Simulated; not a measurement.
# SnSO4 (Pnma), displaced supercell: what relaxation changes, and what the functional changes

Aim: a relaxed structure, and a measure of how much its gap and residual forces hang on the functional.

Method: Kohn-Sham DFT, PBE, PAW set soft_1, plane waves; other functionals as single points.

### Step 1. Set-up

The cell holds 96 atoms: 16 Sn, 16 S and 64 O. Cell: a = 8.799 Å, b = 10.638 Å, c = 14.230 Å, α = 90.0°, β = 90.0°, γ = 90.0°. SnSO4 (Pnma, entry of the Crystallography Open Database) (cell 8.799, 5.319, 7.115, 90, 90, 90), 1 x 2 x 2 conventional cells; every coordinate displaced by a Gaussian of 0.02 A.

### Step 2. Script and output

The script builds the cell with ASE, from fixed seeds where it draws at random, so the run can be repeated from this text alone. Only Γ is sampled; the cell is 8.7 Å or more across in its periodic directions. That is coarse for a crystal this narrow. Occupations are fixed because a gap is expected. The PAW files are read from a folder beside the script (unnamed code's set soft_1), and the density starts from superposed atoms. These files were made with PBE and serve the other functionals as an approximation. No cutoff is typed, so the potentials' recommended one is used (420 eV, 500 eV under r2SCAN). Relaxations have a force tolerance of 0.05 eV/Å and at most 150 steps, at fixed cell. Other functionals then run as single points, where residual forces and pressure hint at how far their own minimum lies, scaled by the stiffness.

workflow.py

```python
import time
import numpy as np
from ase.neighborlist import neighbor_list
from ase.spacegroup import crystal
import dft as az

u = crystal(['Sn', 'S', 'O', 'O', 'O'], [[0.208, 0.25, 0.222], [0.069, 0.25, 0.694], [0.917, 0.25, 0.597], [0.194, 0.25, 0.55], [0.088, 0.02, 0.819]],
            spacegroup=62, setting=1, cellpar=[8.799, 5.319, 7.115, 90, 90, 90])
atoms = u.repeat([1, 2, 2])
atoms.rattle(0.02, seed=50350)
atoms.wrap()
bond_cut = {('O', 'S'): 1.98, ('O', 'Sn'): 2.68}  # longest bond (A)
print(f"{len(atoms)} atoms ({atoms.get_chemical_formula()}), volume {atoms.get_volume():.1f} A^3")

def setup(atoms):
    return (
        az.Crystal.from_ase(atoms)
        .calculation()
        .functional("pbe")
        .pseudopotentials("paw", paw={"folder": "./paw"}, xc_functional="pbe")
        .kpoints(1, 1, 1)
        .occupations("fixed")
    )

def relaxed(atoms):
    steps = []
    calc = setup(atoms).relax(force_tolerance=0.05, max_steps=150).forces()
    keep = lambda event: steps.append(event["data"]) if event["event"] == "relax_step" and event["data"].get("accepted", True) else None
    try:
        az.Session.from_yaml(calc.to_yaml()).plan(threads=4).execute(on_event=keep)
    except az.NonConvergedError as error:
        print("relaxation stopped at the step limit:", str(error).split(". ")[0])
    final = atoms.copy()
    final.set_cell(steps[-1].get("cell_ang", atoms.cell))
    final.positions = steps[-1]["positions_ang"]
    print(f"{len(steps)} steps, energy change {steps[-1]['lagrangian_ev'] - steps[0]['lagrangian_ev']:+.3f} eV, largest force component {steps[-1]['allowed_force_max_ev_ang']:.3f} eV/A", flush=True)
    return final

def gap_of(report):
    e = np.concatenate(report["eigenvalues_ev"]); f = np.concatenate(report["occupations"])
    f = f / f.max()  # a half-filled level counts on both sides, so the gap is then zero
    return e[f > 0.3].max(), e[f < 0.7].min()

free = atoms.copy()
free.set_constraint()
before = setup(free).forces().band_table().stress().run(threads=4).report
start = time.time()
final = relaxed(atoms)
final.set_constraint()
print(f"relaxation took {time.time() - start:.0f} s; cell now", final.cell.cellpar().round(3))
after = setup(final).forces().band_table().stress().run(threads=4).report
print("              F (eV/atom)  largest force  gap (eV)  P (GPa)")
for name, r in (("as built", before), ("relaxed", after)):
    homo, lumo = gap_of(r)
    print(f"{name:12s} {r['free_energy_ev'] / len(atoms):12.5f} {np.linalg.norm(r['forces_ev_ang'], axis=1).max():14.3f} {max(lumo - homo, 0):9.3f} {np.trace(r['stress_gpa']) / 3:8.2f}")

def bonds(a):
    i, j, d = neighbor_list("ijd", a, bond_cut)
    pair = np.array(["-".join(sorted(p)) for p in zip(np.array(a.symbols)[i], np.array(a.symbols)[j])])
    return {str(p): (int((pair == p).sum() // 2), round(float(d[pair == p].mean()), 3), round(float(d[pair == p].std()), 3)) for p in sorted(set(pair))}

print("bonds as built (count, mean, spread):", bonds(atoms))
print("bonds relaxed:                       ", bonds(final))
print("other functionals on the relaxed geometry")
print("    functional  rms force (eV/A)  gap (eV)  P (GPa)  time (s)")
for xc, vdw in [("lda", None), ("r2scan", "d4"), ("pbe", "d4"), ("pbe0", None)]:
    start = time.time()
    try:
        r = setup(final).functional(xc, dispersion=vdw or 'none').forces().band_table().stress().run(threads=4).report
    except az.DftError as error:
        print(xc, 'failed:', str(error)[:110])
        continue
    homo, lumo = gap_of(r)
    print(f"{xc + ('+' + vdw if vdw else ''):>14s} {np.sqrt(np.mean(np.square(r['forces_ev_ang']))):17.3f} {max(lumo - homo, 0):9.3f} {np.trace(r['stress_gpa']) / 3:8.2f} {time.time() - start:9.1f}", flush=True)
```

Command:

```console
$ python workflow.py
```

Log:

```text
96 atoms (O64S16Sn16), volume 1332.0 A^3
DeckWarning: basis.ecutwfc = 420 eV, auto-derived from the records' recommended cutoffs: set by Sn (normal level)
5 steps, energy change -2.976 eV, largest force component 0.012 eV/A
relaxation took 72 s; cell now [ 8.799 10.638 14.23  90.    90.    90.   ]
              F (eV/atom)  largest force  gap (eV)  P (GPa)
as built      -1532.34509          5.439     3.757    -0.47
relaxed       -1532.37610          0.015     3.996     2.71
bonds as built (count, mean, spread): {'O-S': (64, 1.51, 0.031), 'O-Sn': (48, 2.386, 0.037)}
bonds relaxed:                        {'O-S': (64, 1.497, 0.016), 'O-Sn': (48, 2.299, 0.002)}
other functionals on the relaxed geometry
    functional  rms force (eV/A)  gap (eV)  P (GPa)  time (s)
           lda             0.293     3.860    -5.49      20.5
DeckWarning: basis.ecutwfc = 500 eV, auto-derived from the records' recommended cutoffs: set by Sn (their level for a meta-GGA)
     r2scan+d4             0.322     4.406    -3.00      58.2
RunWarning: dispersion: an atom stands within reach of a switch of its C6 between two reference coordination numbers of its element: through that C6 alone [...]
        pbe+d4             0.095     3.996     1.58      23.0
DeckWarning: output.stress: scf.convergence.dr2_threshold = 1e-7 eV (the SCF's general default) is looser than the 1.6e-9 eV advised for a printed stress (1e-10 eV for each atom of the cell: 96, of which 16 are counted) [...]
DeckWarning: output.stress: scf.exx.energy_threshold = 1e-6 eV is looser than the 1.6e-7 eV advised for a stress under a hybrid functional (1e-8 eV for each atom of the cell: 96, of which 16 are counted) [...]
          pbe0             0.533     5.929    -3.25     467.6
```

The job ended after 11 min (4 threads of Arm Neoverse V1, shared host; peak memory 4.5 GiB).

### Step 3. Looking at the results

The atoms that moved most (Å):

```tsv
atom	dx	dy	dz	length
O69	-0.048	0.004	0.173	0.180
O91	-0.092	0.011	0.132	0.161
O18	-0.081	-0.007	-0.134	0.157
S5	0.068	0.019	-0.140	0.156
O96	-0.032	-0.056	-0.138	0.152
O42	-0.055	-0.039	-0.135	0.151
O72	-0.051	0.006	-0.142	0.151
O23	0.047	0.019	-0.137	0.146
```

These labels count atoms from 1, where the script counts from 0.

### Step 4. Outcome

| Property | Result |
| --- | --- |
| energy gained by relaxing | 31.0 meV/atom |
| largest force | 5.4 → 0.015 eV/Å |
| gap on the mesh | 3.76 → 4.00 eV |
| pressure | -0.47 → 2.71 GPa |
| residual force on the relaxed geometry | 0.095 eV/Å (PBE+D4) to 0.53 eV/Å (PBE0) |
| gap under the other functionals | 3.86 eV (LDA) to 5.93 eV (PBE0) |
| pressure under the other functionals | -5.5 GPa (LDA) to 1.6 GPa (PBE+D4), against 2.7 GPa for the relaxing one |

Relaxing lowers the energy by 31.0 meV/atom over 5 accepted steps, the start counted, which includes undoing the random displacements of the start. Mean bond lengths within the typed cutoffs (spread in brackets): O-S 1.510 (0.031) → 1.497 (0.016) Å; O-Sn 2.386 (0.037) → 2.299 (0.002) Å. Relaxing widens the gap by 0.24 eV. On that geometry PBE0 leaves the largest residual forces, 0.53 eV/Å r.m.s. against 0.0042 for the functional that relaxed it. The other functionals move the gap by up to 1.9 eV, against 0.24 eV for the relaxation. Part of the relaxation's effect on the gap and on the spread of bonds only undoes the random displacements. Unless the band edges fold onto the sampled k-points, the gap at this level is narrower than the printed one, by up to an eV in wide bands, and a small gap may close. Local and semilocal functionals put gaps too low. The files' partial waves and projectors were made with PBE, which enters the differences between functionals, as does r2SCAN's higher cutoff. The hybrid runs on one k-point, and its convergence with cell size wasn't tested, so its results are rough. The log warns of a switch in a dispersion coefficient, which can put a local jump into the forces of the runs with that term. The k-sampling is coarse for a crystal this narrow and wasn't tested: pressures can be off by a GPa or more, gaps can be off by tenths of an eV or more and small forces by their own size; differences on the same mesh are the more reliable part, a hybrid's apart. Notices that the program raised in these runs, those on memory apart: dispersion switch in reach, stress exchange threshold loose and stress SCF threshold loose.

[Logs are printed without paths, hosts, clocks, repeated set-up lines and the standing remarks that a program may print on its own settings, such as how far it seeks lower states.]

[Hosts, paths, dates, database ids (printed as entryN), source tags and the programs' standing remarks are cut or masked in the printed files.]

[Scripts of this kind were picked in part by their result: those with far moves, changed bonds, near-zero gaps or large misses at database cells are mostly left out.]
